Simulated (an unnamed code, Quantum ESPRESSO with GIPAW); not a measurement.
# Working through the 63Cu shielding tensor of NbCu3Te4

A GIPAW calculation (PBEsol, plane-wave PAW, Quantum ESPRESSO with GIPAW in a patched development version; no macroscopic shape term) gives this shielding tensor, in ppm and Cartesian axes, for one Cu site of NbCu3Te4 (atom 6; CuTe4; site symmetry -42m):

```
    434.69        0.00        0.00
      0.00       52.32        0.00
      0.00        0.00       52.32
```

The cell is the P-43m form of a database entry, atoms relaxed, static and at 0 K, with no spin-orbit coupling beside its heavy atoms.

**Task.** Find the isotropic shielding, the principal values, span and skew, and the reduced anisotropy and asymmetry.

1. The isotropic value is a third of the trace: (434.69 + 52.32 + 52.32) / 3 = 179.8 ppm.

2. Line positions depend to first order on the symmetric part alone, (σ + σᵀ)/2, which here differs from the tensor by rounding at most. Less the isotropic value it is

```
    254.91        0.00        0.00
      0.00     -127.46        0.00
      0.00        0.00     -127.46
```

3. For this traceless matrix D, let p = tr(D²)/6 = 16245 and q = det(D)/2 = 2070559. With φ = arccos(q / p^(3/2)) / 3 = 0.00°, the eigenvalues are 2√p cos(φ + 120°·m): 254.9, -127.5 and -127.5. So σ11 = 52.3, σ22 = 52.3 and σ33 = 434.7 ppm.

4. Span Ω = σ33 − σ11 = 382.4 ppm. Skew κ = 3(σ_iso − σ22)/Ω = 1.00.

5. In the Haeberlen order, zz is the value farthest from σ_iso (434.7), yy the nearest (52.3). The reduced anisotropy is σ_zz − σ_iso = 254.9 ppm and η = (σ_yy − σ_xx)/(σ_zz − σ_iso) = 0.00. η = 0 and κ = ±1 follow from the axis through the site.

6. From the shielding alone, a static powder pattern of a rigid site is 382.4 ppm wide, with its peak 382.4 ppm from the most shielded edge; the quadrupolar coupling of this nucleus reshapes it and can swamp it.

Measured cost of this study's runs, whether or not they are used above (PBEsol, NbCu3Te4, 8 atoms, k-mesh 8×8×8, cutoff 55 Ry), all on 4 MPI ranks of AMD EPYC 7B13 (Zen 3), shared host:

| program | run | wall time |
| --- | --- | --- |
| Quantum ESPRESSO's pw.x | SCF | 2.8 min |
| Quantum ESPRESSO's gipaw.x | NMR shieldings | 21 min |

Each time is that of one step. Some steps read the files of earlier runs, which need not all be listed here.

[Banner, clock, file and message-heading lines were taken out of the pw.x and gipaw.x logs.]

[Logs are printed without paths, hosts, clocks, repeated set-up lines and the standing remarks that a program may print on its own settings, such as how far it seeks lower states.]

[Hosts, paths, dates, database ids (printed as entryN), source tags and the programs' standing remarks are cut or masked in the printed files.]

[This study's Quantum ESPRESSO runs used a patched development version (8.0dev).]
